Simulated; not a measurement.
# The substitutional impurity Ru_Al in AlN (F-43m) at charge −1, part 2 of 2

Aim: the structure, spin and electronic states of Ru_Al in AlN (F-43m) with charge −1. The model is a cell of 54 host atoms with 1 Al taken out and 1 Ru put in.

Plane-wave PAW DFT, r2SCAN; relaxation and single points of a defect supercell at fixed charge in a uniform background.

So far: Set-up; Relaxing the atoms, r2SCAN.

## Step 3: Levels and charges at this geometry

Level of this step: plane-wave PAW DFT, r2SCAN; single point of a charged defect supercell on the structure relaxed with r2SCAN; PAW set soft_1.

Defect states can disperse in a cell of this size, so the energy is taken again at a 2×2×2 shifted mesh, on the relaxed structure. This run also reports how far each state near the gap is spread, and the spin density at the nuclei.

The sampling is now a 2×2×2 shifted mesh.

The input, qm1_M4.point/input.yaml:

```yaml
crystal:
  checkpoint: "../qm1_M4.relax.run"
  host: checkpoint
total_charge: -1
basis:
  ecutwfc: 500
  xc_grid: 2
hamiltonian:
  xc: r2scan
  pseudopotentials: { kind: paw, paw: { folder: soft_1 } }
kpoints:
  mp_grid: { grid: [2, 2, 2], shift: [0.5, 0.5, 0.5] }
magnetization:
  spin_polarized: true
  initial_magnetization: 4
  spin_locking: { lock_magnetization: hard }
scf:
  occupations: { method: fermi_dirac, width: 0.01 }
  max_iter: 100
output:
  forces: true
  eigenvalues: true
  charged_corrections:
    epsilon: 4.64
    static_epsilon: 8.51
    defect_position: [0.333333, 0.666667, 0.666667]
  eigenstates: { localisation: true }
  populations: true
  efg: {}
  band_densities: [{ bands: [v1, v1] }, { bands: [c1, c1] }]
  write_density: true
  write_potential: true
  volumetric_format: npy
  elf: true
checkpoint:
  read: "../qm1_M4.relax.run"
  write: "../qm1_M4.point.run"
  compress: false
  write_wavefunctions: false
  write_every: 100000
```

The run is started by

```sh
dft run input.yaml --threads 4 --pin off --max-ram 7536MiB --backend cpu --events-out ev --progress --plain --runs-dir out
```

Numbers of over 12 decimals in the logs are rounded to 6 here.

The log of the run:

```text
[...]
crystal.checkpoint: the structure is that of <dir>, a `relax` run, at its step 15: its result, under r2scan at a charge of -1 e; 54 atoms read, 1 with a starting moment; crystal.structure_sha256 for this input is
Ru: output.efg is read without spin–orbit coupling, which moves field gradients at and beside such atoms by some per cent and up to a factor of two; PAW files take it under magnetization.noncollinear and magnetization.spin_orbit
[...]
Crystal: 54 atoms, lattice volume = 563.102 Å³
Basis set: ecut = 500 eV, 14331 PW (Γ), exchange–correlation on 144×144×144 points (8 copies of the dense FFT grid, shifted against one another)
Bands: 171, of which v1, the nominal top of the filled ones, is band 115 counted from 1 (114 counted from 0)
Symmetry: 1 space group operations
[...]
k-points: 4 of 8 (time reversal used)
[...]
Stability of the state it starts from, as read at its close in the collinear treatment: not read, because the mixer in use, unlike msr1, does not test its closes by its own steps (another_mixer); its run was given moments
Starting moments: Σ|m| = 4 μB on 1 of 54 sites; this step starts from the density that it was given
[...]
SCF iter  10: F=-30401.425681 eV  HF=-30401.425681 eV  |F-HF|=6.28e-9  |Δ(HF+E_count)|=   2.18e-7  Δρ=3.58e-6 (↑2.57e-6 ↓3.58e-6)  dr2=9.40e-8  dr2_τ=1.29e-9  dr2_m=6.79e-9  M=4.000 μB ∫|m|=4.044 μB  ethr=4.35e-11  ⟨swp⟩=13.6  Hψ=9158  notcnv=0
SCF 1 converged in 10 iterations: F = -30401.425681 eV  dr2 = 9.40e-8
[...]
this state was not tested for a lower state beside it, because the mixer in use, unlike msr1, does not test its closes by its own steps (another_mixer; see scf.mixing.algorithm and scf.lower_state_search)
SCF converged after 10 iterations
Magnetization: 4.0000 μB (117.0000 up, 113.0000 down)
Absolute magnetization: 4.0449 μB (∫|ρ↑−ρ↓|, with the PAW one-centre terms)
[...]
Per-site moments (μB) at R_I (Å): [(0.000369205, 0.778103), (0.000508721, 0.780361), (0.000215929, 0.779792), [... 51 left out ...]
Free energy (F): -30401.425681 eV
[...]
Internal energy: -30401.425681 eV  (E = F + TS)
E sigma→0 (E₀):  -30401.425681 eV
Fermi energy:    9.903661 (↑ 10.507661, ↓ 9.903661) eV
[...]
--- Forces (eV/Å), atoms counted from 1 ---
  atom   1  Al     0.05987024     0.04065983     0.04139171
  atom   2  N     -0.04857042    -0.04104528    -0.04101957
  [... 15 atoms left out ...]
  atom  18  N     -0.03098268     0.05408650     0.04171746
  [... 2 atoms left out ...]
  atom  21  Al    -0.02662129     0.01210633     0.04721355
  [... 3 atoms left out ...]
  atom  25  Al    -0.03026677     0.04146638     0.01428429
  [... 3 atoms left out ...]
  atom  29  Al     0.06310497     0.03288378     0.05676297
  atom  30  N      0.05708614    -0.07508864    -0.01863418
  [... 3 atoms left out ...]
  atom  34  N      0.04321306    -0.01678798    -0.07111315
  atom  35  Ru    -0.06088628     0.04121876     0.03488555
  atom  36  N     -0.02564343    -0.07741375    -0.08371293
  [... 10 atoms left out ...]
  atom  47  Al     0.02209744     0.03548134     0.00899119
  [... 3 atoms left out ...]
  atom  51  Al     0.01880766     0.00706107     0.03977744
  [... 3 atoms left out ...]
  max |Σ_I F_I| component: 1.09e-2 eV/Å
--- PAW observables at the nuclei: V_zz in 10²¹ V/m², potentials from the cell's mean, atoms counted from 1 ---
  [... 34 lines on atoms farther from the defect left out ...]
  atom  18  N  V_zz =    -0.693317   η = 0.9449   by run symmetry: allowed
            electrostatic potential = -517.045545 V   contact ρ = 1411.553085 e/Å³   contact ρ_s (e/Å³): all electrons +0.283097, valence +0.499356
  [... 4 lines on atoms farther from the defect left out ...]
  atom  21  Al V_zz =    -1.218110   η = 0.2186   by run symmetry: allowed
[...]
atom  25  Al V_zz =    -1.215639   η = 0.2188   by run symmetry: allowed
[...]
atom  29  Al V_zz =    -0.986100   η = 0.3386   by run symmetry: allowed
[...]
atom  30  N  V_zz =    +1.338470   η = 0.8990   by run symmetry: allowed
[...]
atom  34  N  V_zz =    +1.336614   η = 0.9036   by run symmetry: allowed
[...]
atom  35  Ru V_zz =   -16.314129   η = 0.3417   by run symmetry: allowed
[...]
atom  36  N  V_zz =    -0.724996   η = 0.9511   by run symmetry: allowed
[...]
atom  47  Al V_zz =    -1.095750   η = 0.4021   by run symmetry: allowed
[...]
atom  51  Al V_zz =    -1.095527   η = 0.3925   by run symmetry: allowed
[...]
--- Charged-cell corrections in eV (Makov–Payne, q = -1.000 e, ε = 4.640 of the electrons, 8.510 with the ions) ---
[...]
E_corr1          = +0.542727  (monopole, q²α_M/2εL)
  F Makov-Payne    = n/a  (the rows are of the electrons' constant alone; dft place-levels tells what screens the charge)
[...]
--- Band table (eV; the first three rows and the last of 8) ---
[...]
[... further k-points left out ...]
--- Löwdin populations: 54 sites ---
  site symbol       q [e]    m [muB]
     0     Al      1.8975     0.0018
     1      N      6.0536     0.0007
  [... 15 atoms left out ...]
    17      N      6.0091     0.2174
  [... 2 atoms left out ...]
    20     Al      1.9246     0.0154
  [... 3 atoms left out ...]
    24     Al      1.9247     0.0154
  [... 3 atoms left out ...]
    28     Al      1.9132     0.0118
    29      N      6.0340     0.1772
  [... 3 atoms left out ...]
    33      N      6.0340     0.1773
    34     Ru     15.0757     2.6476
    35      N      6.0128     0.2135
  [... 10 atoms left out ...]
    46     Al      1.9136     0.0112
  [... 3 atoms left out ...]
    50     Al      1.9136     0.0112
  [... 3 atoms left out ...]
  spilling = 0.008206 (of n_electrons = 230.000000)
--- Band densities, each state counted as filled ---
  window                                       electrons  max residual (eV)  cut levels
  bands: [v1, v1]                    1.000000 + 1.000000             6.3e-5           0
  bands: [c1, c1]                    1.000000 + 1.000000             7.4e-5           0
```

Wall time 2.1 min (4 threads of Arm Neoverse V1, shared host); peak memory 3.1 GiB; 8.1 min of CPU time.

In the SCF lines HF is the Harris–Foulkes energy and dr2 the Hartree energy of the density residual, in eV; the loop may stop once dr2 is under the threshold and the program's other checks hold. Hψ counts applications of the Hamiltonian.

Under r2SCAN at a 2×2×2 shifted mesh the largest force component on this structure is 0.09 eV/Å.

From eigenstates.tsv, first k-point; energies on the run's zero. The participation number counts the atoms that a state is spread over, of 54; bands count from 0.

```csv
spin,band,energy (eV),occupation,participation,largest share on,share
down,107,6.683,1.00,25.5,N50,0.08
down,108,6.771,1.00,26.9,N20,0.06
down,109,6.785,1.00,26.3,N20,0.08
down,110,6.898,1.00,30.8,N24,0.06
down,111,6.934,1.00,23.4,N20,0.09
down,112,9.442,1.00,2.0,Ru35,0.70
down,113,10.251,0.00,1.9,Ru35,0.72
down,114,10.877,0.00,4.2,Ru35,0.47
down,115,11.052,0.00,4.0,Ru35,0.48
down,116,11.177,0.00,4.4,Ru35,0.46
down,117,12.256,0.00,47.1,Al37,0.04
up,111,6.853,1.00,28.6,N2,0.06
up,112,7.731,1.00,3.1,Ru35,0.54
up,113,8.375,1.00,2.2,Ru35,0.67
up,114,9.204,1.00,4.3,Ru35,0.44
up,115,9.257,1.00,5.1,Ru35,0.38
up,116,9.386,1.00,4.9,Ru35,0.40
up,117,12.108,0.00,46.6,Ru35,0.05
up,118,12.248,0.00,48.1,N10,0.03
up,119,12.318,0.00,46.9,Al9,0.03
up,120,12.325,0.00,46.9,Al27,0.04
up,121,13.020,0.00,43.3,Al11,0.04
```

Under r2SCAN at the first k-point of a 2×2×2 shifted mesh, the highest filled state is spin down, spread over 2 of 54 atoms, and the lowest empty one, 0.81 eV above it, is spin down, spread over 2 of 54 atoms.

Valence electrons by atom (Löwdin), nearest atoms first, with the excess over far atoms of the same element, which can also hold differences between inequivalent host sites (the log counts sites from 0):

```csv
atom,distance from the centre (Å),electrons,excess
Ru35,0.16,15.076,-
N30,2.06,6.034,-0.024
N34,2.07,6.034,-0.024
N36,2.12,6.013,-0.046
N18,2.13,6.009,-0.049
Al25,3.07,1.925,0.027
Al21,3.08,1.925,0.027
Al47,3.09,1.914,0.016
```

The largest moments in the atoms' spheres: Ru35 1.86, N18 0.14, N36 0.14, N34 0.11, N30 0.11, N50 0.01 μB.

Isotropic hyperfine couplings from the contact spin densities (Fermi contact term with core polarisation, no dipolar part), the largest:

```csv
atom,isotope,distance from the centre (Å),contact spin density (e/Å³),A (MHz)
Ru35,101Ru,0.16,-5.85,49.9
N34,14N,2.07,0.450,5.4
N30,14N,2.06,0.449,5.4
Al17,27Al,3.13,0.0826,3.6
N36,14N,2.12,0.298,3.6
Al53,27Al,3.11,0.0807,3.5
N18,14N,2.13,0.283,3.4
Al51,27Al,3.09,0.0755,3.3
Al47,27Al,3.09,0.0752,3.2
Al29,27Al,3.09,0.0745,3.2
```

Spin density in the ac plane at fractional y = 0.667, through the centre, with atoms of Al and Ru within 0.45 Å of it.

Ten even steps from '0' (0.0 e/Å³) to '9' (1.2 e/Å³), each cell a mean:
```
00000000000000000000000000
00000000000000000000000000
00000000000000000000000000
00000011000000000000000000
00000122100000000000000000
00000145530000000000000000
00000168883000000000000000
00000038995100000000000000
00000014675310000000000000
00000001333210000000000000
00000000000000000000000000
00000000000000000000000000
00000000000000000000000000
00000000000000000000000000
00000000000000000000000000
00000000000000000000000000
00000000000000000000000000
00000000000000000000000000
00000000000000000000000000
00000000000000000000000000
00000000000000000000000000
00000000000000000000000000
00000000000000000000000000
00000000000000000000000000
```
Columns run along a (9.3 Å), rows up along c (9.3 Å). Atoms in or near the plane, at fractional coordinates: Al at (0.00, 0.00), Al at (0.00, 0.33), Al at (0.00, 0.67), Al at (0.33, 0.00), Al at (0.33, 0.33), Ru at (0.32, 0.68), Al at (0.67, 0.00), Al at (0.67, 0.33), Al at (0.67, 0.67).

Electrostatic potential energy in the ac plane at fractional y = 0.667, through the centre, with atoms of Al and Ru within 0.45 Å of it. With pseudopotentials it is smooth inside the atoms' cores, unlike the true potential.

Ten even steps from '_' (-17 eV) to '@' (17 eV), each cell a mean:
```
%%**--++####++--##@@++--**####====%%%%====####**--++
------++######++--------**######==------==######**==
++==++**########**++==++####%%####**++==**####%%####
##****################**##############****##########
##++++**##**==--++**##++++####****####==--**##******
==++++**##==______::****++****----==++++--==**==----
====**####==________..**####++--++**==++******====**
@@++==####**..________--####**--##@@##--++####====@@
@@**--++####==________..**####====%%%%====####**--**
==----++##%%##++::____--**######==--==----**####++--
++==++**##%%%%####++++**##%%%%####**====++########**
##****##########%%%%####%%%%##########****##########
##**====####******####**######****####==--**##******
==**==--++**==----++**==++**++----==++++--==**==----
++==++++****--==**====++++**++--++++==++******==--**
@@++==**##**--++@@@@==++####**--##@@##--**####====%%
@@**--++####++--**@@++--**####====%%%%--==####**--++
====--++######++--==----**##%%##==--==--==######**--
++====**########**++==++####%%####**====**########**
##****##############****##############****##########
##**====####******##++--++####****####==--**##******
==**==--++**==----++**--==**++----==++++--==**==----
++==++******--==**====******++--++++--++******====**
@@++==**##**--++@@@@==++####**--##@@##--**####====@@
```
Columns run along a (9.3 Å; values clipped at the 3rd and 97th percentile), rows up along c (9.3 Å). Atoms in or near the plane, at fractional coordinates: Al at (0.00, 0.00), Al at (0.00, 0.33), Al at (0.00, 0.67), Al at (0.33, 0.00), Al at (0.33, 0.33), Ru at (0.32, 0.68), Al at (0.67, 0.00), Al at (0.67, 0.33), Al at (0.67, 0.67).

ELF in the ac plane at fractional y = 0.667, through the centre, with atoms of Al and Ru within 0.45 Å of it. It is the smooth field of the valence electrons, not physical close to the nuclei.

Ten even steps from '_' (0.02) to '@' (0.83), each cell a mean:
```
____..--====--________..--====::________::====--..__
--::::....::......::----::........::--::::........--
%%@@##==::::::::==##%%%%**--..__--##@@@@##==..__::**
@@@@@@##--::--::--**@@@@@@##--..--##@@@@@@%%==..::**
@@@@@@%%==::----::--##@@@@@@##--::##@@@@@@@@%%==::**
%%@@@@%%++::++**++--==##@@@@@@++..==@@@@@@@@@@##..::
::##@@%%++--**##****====##@@@@++____++@@@@@@@@%%::__
__::++**++::++##******----**##==____..==%%%%%%##::__
____..----::--++**####==::----::________--++++==..__
::--::::....::--==++++--::::......::::::::..........
%%@@%%**--....::::::::::::::....--**%%@@##==..__..==
%%@@@@@@##--..::--==++++==--::..--##@@@@@@%%++....++
%%@@@@@@@@##--..==##%%%%%%##++..::##@@@@@@@@%%==..==
##@@@@@@@@@@++..::##@@@@@@@@%%--..++@@@@@@@@@@##::..
::##@@@@@@@@##____--%%@@@@@@@@==__..++@@@@@@@@%%::__
....**%%%%%%**______--%%@@@@@@++__....==%%%%%%##::__
____..--++++--________--++****--________--==++==..__
::::::::........::--::::::::::....::----::..........
%%@@%%**--____::**%%@@%%==::____--**%%@@##==..__..==
%%@@@@@@##--..::**@@@@@@%%++::..--##@@@@@@%%++....++
%%@@@@@@@@##--::**@@@@@@@@%%**::--##@@@@@@@@%%==..==
##@@@@@@@@@@++..--%%@@@@@@@@@@--..++@@@@@@@@@@##::..
..##@@@@@@@@**____--%%@@@@@@@@==____++@@@@@@@@%%::__
....**%%%%%%**______::##%%%%%%==__..__==%%%%%%##::__
```
Columns run along a (9.3 Å), rows up along c (9.3 Å). Atoms in or near the plane, at fractional coordinates: Al at (0.00, 0.00), Al at (0.00, 0.33), Al at (0.00, 0.67), Al at (0.33, 0.00), Al at (0.33, 0.33), Ru at (0.32, 0.68), Al at (0.67, 0.00), Al at (0.67, 0.33), Al at (0.67, 0.67).

From the caveats of place-levels on the r2SCAN run of this state at a 2×2×2 shifted mesh, each cut to its opening words:

- charge −1 (4 μB): how wide its charge is, is not read beside other atoms or cores, and a band state would take no correction
- charge −1 (4 μB): its alignment with the host at atomic sites is doubtful: the mean over the far sites moves by +0.2420 eV from their farther parts to their nearer, more than [...]
- charge −1 (4 μB): flagged: stability check not made

## Step 4: What came out

```json
{
  "charge": "−1",
  "total moment": "4.00 μB, locked in the input",
  "energy gained in the first finished relaxation of this state as set up": "3.63 eV, from the randomly displaced start",
  "largest displacement from the ideal sites": "0.24 Å",
  "neighbours of Ru35": "N 2.04, N 2.04, N 2.16, N 2.16, Al 2.98, Al 2.98, Al 2.99, Al 2.99 Å",
  "correction by place-levels, image charge and alignment (r2SCAN)": "-0.11 eV",
  "move of Ru35 off its site": "0.16 Å",
  "highest filled state at the first k-point": "spin down, spread over 2 of 54 atoms",
  "lowest empty state at the first k-point": "0.81 eV above it, spin down, spread over 2 of 54 atoms",
  "largest moment in an atom's sphere": "1.86 μB on Ru35",
  "largest contact hyperfine coupling": "50 MHz (101Ru, Ru35)"
}
```

What this shows: At charge −1 the cell relaxes by 3.63 eV from its start (a figure that depends in part on that start) in its first finished relaxation; after the last one (r2SCAN) atoms stand up to 0.24 Å from the ideal sites; at the first k-point the highest filled state is spread over 2 of 54 atoms and the lowest empty one lies 0.81 eV above it. place-levels (r2SCAN) holds charge −1 at 4 μB (lowest), 2 μB (0.14 eV over the lowest) and 0 μB (0.45 eV over the lowest), and puts (0/−1) at 3.01 eV above the valence top, with a gap of 3.92 eV. The energy fell by 3.626 eV from the randomly displaced start; against the sites as typed, N18 ends farthest off, by 0.24 Å, once the mean shift is taken out. Limits: r2SCAN makes the gap too small and tends to spread out bound carriers; spin–orbit coupling, which can matter with heavy atoms, is left out.

[Logs are printed without paths, hosts, clocks, repeated set-up lines and the standing remarks that a program may print on its own settings, such as how far it seeks lower states.]

[Hosts, paths, dates, database ids (printed as entryN), source tags and the programs' standing remarks are cut or masked in the printed files.]

[A defect's name tells the site on which it was built; relaxed atoms can leave that site.]

[For some hosts the program warned that the k-mesh of the response run may be too coarse for force constants and the static dielectric constant; such warnings are not shown here.]
